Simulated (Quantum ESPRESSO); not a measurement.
## Magnetic state of EuAgAs from several starts

Wanted: the moments of EuAgAs and the energy of each order that was tried.

Main program and level: Quantum ESPRESSO 7.5; PBE with U = 6 eV on Eu f (atomic projectors); plane waves with SSSP 1.3 efficiency PBE potentials, no spin-orbit coupling.

### 1. Set-up

Symmetry: P6_3/mmc, No. 194, hexagonal system. Conventional cell: a = 4.516 Å, b = 4.516 Å, c = 8.107 Å, α = 90.00°, β = 90.00°, γ = 120.00°. Eu has 6 Ag at 3.30 Å and 6 As at 3.30 Å nearest. Nearest to Ag lie 3 As at 2.61 Å and 6 Eu at 3.30 Å. Nearest to As lie 3 Ag at 2.61 Å and 6 Eu at 3.30 Å. Farther neighbours are not listed.

The cell comes from the Crystallography Open Database.

### 2. Run 1, typed as ferro ++

The signs are those of the starting moments on the seeded atoms, the atoms that are given a moment.

pw.in reads:

```
&CONTROL
  calculation = 'scf'
  prefix = 'pwscf'
  outdir = './tmp'
  pseudo_dir = './pseudo'
  disk_io = 'nowf'
/
&SYSTEM
  ibrav = 0
  celldm(1) = 8
  nat = 6
  ntyp = 3
  ecutwfc = 60
  ecutrho = 400
  nbnd = 60
  occupations = 'smearing'
  smearing = 'fd'
  degauss = 0.00367493
  nspin = 2
  starting_magnetization(1) = 0.4118
  starting_magnetization(2) = 0
  starting_magnetization(3) = 0
/
&ELECTRONS
  conv_thr = 1.2d-08
  electron_maxstep = 150
  mixing_beta = 0.3
/
ATOMIC_SPECIES
Eu    151.9640 Eu.paw.z_17.atompaw.wentzcovitch.v1.2.upf
Ag    107.8682 Ag_ONCV_PBE-1.0.oncvpsp.upf
As     74.9216 As.pbe-n-rrkjus_psl.0.2.UPF
CELL_PARAMETERS alat
   1.0667503973512    0.0000000000000    0.0000000000000
  -0.5333751986756    0.9238329436056    0.0000000000000
   0.0000000000000    0.0000000000000    1.9150012115426
ATOMIC_POSITIONS crystal
Eu      0.0000000000    0.0000000000    0.0000000000
Eu      0.0000000000    0.0000000000    0.5000000000
Ag      0.3333333333    0.6666666667    0.7500000000
Ag      0.6666666667    0.3333333333    0.2500000000
As      0.3333333333    0.6666666667    0.2500000000
As      0.6666666667    0.3333333333    0.7500000000
K_POINTS automatic
8 8 4 0 0 0
HUBBARD {atomic}
U Eu-4f 6.0000
```

On the command line:

```bash
OMP_NUM_THREADS=1 mpirun -n 4 pw.x -nk 4 -in pw.in > pw.out
```

Log:

```text
Program PWSCF v.7.5 starts

     file Eu.paw.z_17.atompaw.wentzcovitch.v1.2.upf: wavefunction(s)  6S 0P 5D 0D 4F 0F renormalized
     Message from routine setup:
     using ibrav=0 with symmetry is DISCOURAGED, use correct ibrav instead

     K-points division:     npool     =       4
     Subspace diagonalization in iterative solution of the eigenvalue problem:

     G-vector sticks info
     --------------------
     sticks:   dense  smooth     PW     G-vecs:    dense   smooth      PW
     Sum        2017    1201    349               130381    60663    9113

     Using Slab Decomposition

     bravais-lattice index     =            0
     lattice parameter (alat)  =       8.0000  a.u.
     unit-cell volume          =     966.2628 (a.u.)^3
     number of atoms/cell      =            6
     number of atomic types    =            3
     number of electrons       =        82.00
     number of Kohn-Sham states=           60
     kinetic-energy cutoff     =      60.0000  Ry
     charge density cutoff     =     400.0000  Ry
     scf convergence threshold =      1.2E-08
     mixing beta               =       0.3000
     number of iterations used =            8  plain     mixing
     Exchange-correlation= PBE
                           (   1   4   3   4   0   0   0)
     Hubbard projectors: atomic
     Hubbard parameters of DFT+U (Dudarev formulation) in eV:
     U(Eu-4f) =  6.0000

     Internal variables: lda_plus_u =T, lda_plus_u_kind = 0

     Internal variables: orbital_resolved =F, hub_pot_fix =F, apply_U = F

     celldm(1)=   8.000000  celldm(2)=   0.000000  celldm(3)=   0.000000
     celldm(4)=   0.000000  celldm(5)=   0.000000  celldm(6)=   0.000000

     crystal axes: (cart. coord. in units of alat)
               a(1) = (   1.066750   0.000000   0.000000 )
               a(2) = (  -0.533375   0.923833   0.000000 )
               a(3) = (   0.000000   0.000000   1.915001 )

     reciprocal axes: (cart. coord. in units 2 pi/alat)
               b(1) = (  0.937426  0.541223 -0.000000 )
               b(2) = (  0.000000  1.082447  0.000000 )
               b(3) = (  0.000000 -0.000000  0.522193 )

     PseudoPot. # 1 for Eu read from file:
     Eu.paw.z_17.atompaw.wentzcovitch.v1.2.upf
     Pseudo is Projector augmented-wave + core cor, Zval = 17.0
     Generated using ATOMPAW code
     Shape of augmentation charge: BESSEL
     Using radial grid of 1109 points,  8 beta functions with:
                l(1) =   0
                l(2) =   0
                l(3) =   1
                l(4) =   1
                l(5) =   2
                l(6) =   2
                l(7) =   3
                l(8) =   3
     Q(r) pseudized with 0 coefficients

     PseudoPot. # 2 for Ag read from file:
     Ag_ONCV_PBE-1.0.oncvpsp.upf
     Pseudo is Norm-conserving, Zval = 19.0
     Generated using ONCVPSP code by D. R. Hamann
     Using radial grid of 1398 points,  6 beta functions with:
                l(1) =   0
                l(2) =   0
                l(3) =   1
                l(4) =   1
                l(5) =   2
                l(6) =   2

     PseudoPot. # 3 for As read from file:
     As.pbe-n-rrkjus_psl.0.2.UPF
     Pseudo is Ultrasoft + core correction, Zval =  5.0
     Generated using "atomic" code by A. Dal Corso  v.5.0.99 svn rev. 10869
     Using radial grid of 1209 points,  4 beta functions with:
                l(1) =   0
                l(2) =   0
                l(3) =   1
                l(4) =   1
     Q(r) pseudized with 0 coefficients

     atomic species   valence    mass     pseudopotential
     Eu               17.00   151.96400     Eu( 1.00)
     Ag               19.00   107.86820     Ag( 1.00)
     As                5.00    74.92160     As( 1.00)

     Starting magnetic structure
     atomic species   magnetization
     Eu              0.412
     Ag              0.000
     As              0.000

     24 Sym. Ops., with inversion, found (12 have fractional translation)

   Cartesian axes

     site n.     atom                  positions (alat units)
         1        Eu     tau(   1) = (   0.0000000   0.0000000   0.0000000  )
         2        Eu     tau(   2) = (   0.0000000   0.0000000   0.9575006  )
         3        Ag     tau(   3) = (  -0.0000000   0.6158886   1.4362509  )
         4        Ag     tau(   4) = (   0.5333752   0.3079443   0.4787503  )
         5        As     tau(   5) = (  -0.0000000   0.6158886   0.4787503  )
         6        As     tau(   6) = (   0.5333752   0.3079443   1.4362509  )

     number of k points=    30  Fermi-Dirac smearing, width (Ry)=  0.0037
                       cart. coord. in units 2pi/alat
        k(    1) = (   0.0000000   0.0000000   0.0000000), wk =   0.0039062
        k(    2) = (   0.0000000   0.0000000   0.1305482), wk =   0.0078125
        k(    3) = (   0.0000000   0.0000000  -0.2610964), wk =   0.0039062
        k(    4) = (   0.0000000   0.1353058   0.0000000), wk =   0.0234375
        k(    5) = (   0.0000000   0.1353058   0.1305482), wk =   0.0468750
        [... 25 further k-points ...]

     Dense  grid:   130381 G-vectors     FFT dimensions: (  60,  60, 100)

     Smooth grid:    60663 G-vectors     FFT dimensions: (  45,  45,  80)

     Generating pointlists ...
     new r_m :   0.3218 (alat units)  2.5743 (a.u.) for type    1
     new r_m :   0.2541 (alat units)  2.0324 (a.u.) for type    2
     new r_m :   0.2541 (alat units)  2.0324 (a.u.) for type    3

     Initial potential from superposition of free atoms

     starting charge      81.9895, renormalised to      82.0000

     STARTING HUBBARD OCCUPATIONS:

     =================== HUBBARD OCCUPATIONS ===================
     ------------------------ ATOM    1 ------------------------
     Tr[ns(  1)] (up, down, total) =   6.00000  0.00000  6.00000
     Atomic magnetic moment for atom   1 =   6.00000
     [... lines left out ...]
     ------------------------ ATOM    2 ------------------------
     Tr[ns(  2)] (up, down, total) =   6.00000  0.00000  6.00000
     Atomic magnetic moment for atom   2 =   6.00000
     [... lines left out ...]
     Number of occupied Hubbard levels =   12.0000

     Atomic wfc used for Hubbard projectors are NOT orthogonalized

     Starting wfcs are   92 randomized atomic wfcs
     Checking if some PAW data can be deallocated...

     Self-consistent Calculation

     iteration #  1     ecut=    60.00 Ry     beta= 0.30
     Davidson diagonalization with overlap
     ethr =  1.00E-02,  avg # of iterations =  3.0

     =================== HUBBARD OCCUPATIONS ===================
     ------------------------ ATOM    1 ------------------------
     Tr[ns(  1)] (up, down, total) =   7.00040  0.01640  7.01681
     Atomic magnetic moment for atom   1 =   6.98400
     [... lines left out ...]
     ------------------------ ATOM    2 ------------------------
     Tr[ns(  2)] (up, down, total) =   7.00040  0.01640  7.01681
     Atomic magnetic moment for atom   2 =   6.98400
     [... lines left out ...]
     Number of occupied Hubbard levels =   14.0336

     total energy              =   -1896.05890594 Ry
     estimated scf accuracy    <       1.08492170 Ry

     total magnetization       =    14.08 Bohr mag/cell
     absolute magnetization    =    14.80 Bohr mag/cell

     iteration #  2     ecut=    60.00 Ry     beta= 0.30
     Davidson diagonalization with overlap
     ethr =  1.32E-03,  avg # of iterations =  3.0

     total energy              =   -1896.33699474 Ry
     estimated scf accuracy    <       0.22531143 Ry

     total magnetization       =    14.04 Bohr mag/cell
     absolute magnetization    =    14.63 Bohr mag/cell

     iteration #  3     ecut=    60.00 Ry     beta= 0.30
     Davidson diagonalization with overlap
     ethr =  2.75E-04,  avg # of iterations =  6.9

     total energy              =   -1896.40916894 Ry
     estimated scf accuracy    <       0.05635748 Ry

     total magnetization       =    14.02 Bohr mag/cell
     absolute magnetization    =    14.47 Bohr mag/cell

     [... further iterations left out ...]

     iteration # 11     ecut=    60.00 Ry     beta= 0.30
     Davidson diagonalization with overlap
     ethr =  5.27E-10,  avg # of iterations =  4.7

     total energy              =   -1896.42453938 Ry
     estimated scf accuracy    <       0.00000003 Ry

     total magnetization       =    14.01 Bohr mag/cell
     absolute magnetization    =    14.34 Bohr mag/cell

     iteration # 12     ecut=    60.00 Ry     beta= 0.30
     Davidson diagonalization with overlap
     ethr =  3.75E-11,  avg # of iterations =  4.1

     total energy              =   -1896.42453941 Ry
     estimated scf accuracy    <       0.00000002 Ry

     total magnetization       =    14.01 Bohr mag/cell
     absolute magnetization    =    14.33 Bohr mag/cell

     iteration # 13     ecut=    60.00 Ry     beta= 0.30
     Davidson diagonalization with overlap
     ethr =  1.83E-11,  avg # of iterations =  4.1

     total energy              =   -1896.42453939 Ry
     estimated scf accuracy    <       0.00000011 Ry

     total magnetization       =    14.01 Bohr mag/cell
     absolute magnetization    =    14.33 Bohr mag/cell

     iteration # 14     ecut=    60.00 Ry     beta= 0.30
     Davidson diagonalization with overlap
     ethr =  1.83E-11,  avg # of iterations =  3.6

     Magnetic moment per site  (integrated on atomic sphere of radius R)
     atom   1 (R=0.322)  charge= 15.1550  magn=  6.9238
     atom   2 (R=0.322)  charge= 15.1550  magn=  6.9238
     atom   3 (R=0.254)  charge= 17.1056  magn= -0.0098
     atom   4 (R=0.254)  charge= 17.1056  magn= -0.0098
     atom   5 (R=0.254)  charge=  3.0674  magn= -0.0523
     atom   6 (R=0.254)  charge=  3.0674  magn= -0.0523

     End of self-consistent calculation

     =================== HUBBARD OCCUPATIONS ===================
     ------------------------ ATOM    1 ------------------------
     Tr[ns(  1)] (up, down, total) =   6.93431  0.01100  6.94531
     Atomic magnetic moment for atom   1 =   6.92331
     [... lines left out ...]
     ------------------------ ATOM    2 ------------------------
     Tr[ns(  2)] (up, down, total) =   6.93431  0.01100  6.94531
     Atomic magnetic moment for atom   2 =   6.92331
     [... lines left out ...]
     Number of occupied Hubbard levels =   13.8906

     [... lines left out ...]
     the Fermi energy is    12.1631 ev

!    total energy              =   -1896.42453942 Ry
     estimated scf accuracy    <          1.1E-10 Ry
     smearing contrib. (-TS)   =      -0.00019577 Ry
     internal energy E=F+TS    =   -1896.42434365 Ry

     The total energy is F=E-TS. E is the sum of the following terms:
     one-electron contribution =    -506.16757619 Ry
     hartree contribution      =     296.99936872 Ry
     xc contribution           =    -115.60691714 Ry
     ewald contribution        =    -658.27601048 Ry
     Hubbard energy            =       0.03352411 Ry
     one-center paw contrib.   =    -913.40673267 Ry

     total magnetization       =    14.01 Bohr mag/cell
     absolute magnetization    =    14.33 Bohr mag/cell

     convergence has been achieved in  14 iterations

=------------------------------------------------------------------------------=
   JOB DONE.
=------------------------------------------------------------------------------=
```

The job ended after 4.3 min (4 MPI ranks of Arm Neoverse V2, shared host; peak memory 2.2 GiB).

Spin moment in the atom's sphere by atom:

| atom | spin moment in the atom's sphere (μB) |
| --- | --- |
| Eu1 | 6.92 |
| Eu2 | 6.92 |
| Ag3 | -0.01 |
| Ag4 | -0.01 |
| As5 | -0.05 |
| As6 | -0.05 |

Numbers from this step:

| Property | Result |
| --- | --- |
| smearing term TS | 0.002664 eV |
| magnetization | 14.01 μB |
| absolute magnetization | 14.33 μB |
| final state | ferromagnetic |

(Part 1 of 2 ends here.)

[Logs and program files are shortened in this print: banners, set-up blocks, solver, clock and traceback lines can be left out without a mark of their own.]

[Logs are printed without paths, hosts, clocks, repeated set-up lines and the standing remarks that a program may print on its own settings, such as how far it seeks lower states.]

[Hosts, paths, dates, database ids (printed as entryN), source tags and the programs' standing remarks are cut or masked in the printed files.]

[Where a cell is said to come from a database of computed structures, the database is the Materials Project.]
